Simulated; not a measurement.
# CaO (Lime, Fm-3m): stress along the axis against strain, fitted and tested on a withheld row

System: CaO (Lime, Fm-3m), 1 O and 1 Ca in the cell. From the study “CaO (Lime, Fm-3m) under uniaxial strain along [001]”.

Method: DFT LDA, scalar-relativistic, plane waves, PAW; PAW set soft_1. Settings shared by all rows: cutoff 420 eV, 8×8×8 k-mesh. The PAW files were made for PBE; the program adapts parts of them to the functional of the run, but their partial waves stay those of PBE, an approximation that was not tested in this session. Only the zone centre was solved, so an instability at another wavevector cannot show here.

Stress is positive in compression; energies are extrapolated to zero smearing, and E0 is that at rest; the edges not held and the atoms are relaxed in each cell.

The table, with one value held back:

| strain (%) | stress along the axis (GPa) |
| --- | --- |
| -4 | 12.13 |
| -3 | 8.54 |
| -2 | 5.35 |
| -1 | ? |
| 0 | 0.00 |
| 1 | -2.22 |
| 2 | -4.18 |
| 3 | -5.89 |
| 4 | -7.39 |

What stress along the axis should the row at strain = -1 % hold? Fit a suitable law to the other rows.

**Law.** Hooke's law makes the stress proportional to the strain at first, and higher-order elasticity bends the line, so a cubic is fitted; stress is positive in compression. In symbols, σ = c0 + c1 x + c2 x² + c3 x³, x in %, with stress along the axis in GPa.

**Fit.** Least squares on 8 rows gives c0 = -0.0050521, c1 = -2.3616, c2 = 0.14825 and c3 = -0.004893.

| strain (%) | computed | fit | computed − fit |
| --- | --- | --- | --- |
| -4 | 12.13 | 12.126 | 0.004 |
| -3 | 8.54 | 8.546 | -0.006 |
| -2 | 5.35 | 5.350 | 0.000 |
| 0 | 0.00 | -0.005 | 0.005 |
| 1 | -2.22 | -2.223 | 0.003 |
| 2 | -4.18 | -4.174 | -0.006 |
| 3 | -5.89 | -5.888 | -0.002 |
| 4 | -7.39 | -7.393 | 0.003 |

The slope at zero strain gives a Young’s modulus of −100 c1 = 236 GPa along [001].

**Prediction.** At strain = -1 % the law predicts 2.510 GPa. The computed value is 2.51 GPa, within one unit of its last digit of the prediction. The row lies between fitted rows, so this is an interpolation. The miss is of the size of the rounding of the printed values.

Measured cost of this study's runs, whether or not they are used above (LDA, CaO, 2 atoms, k-mesh 8×8×8, cutoff 420 eV), all on 4 threads of Intel Xeon at 2.50GHz (Skylake/Cascade Lake), shared host:

| run | runs | wall time |
| --- | --- | --- |
| cell relaxation | 10 | 3.1 to 13 s each |
| DFPT phonons | 9 | 21 to 57 s each |

[Hosts, paths, dates, database ids (printed as entryN), source tags and the programs' standing remarks are cut or masked in the printed files.]
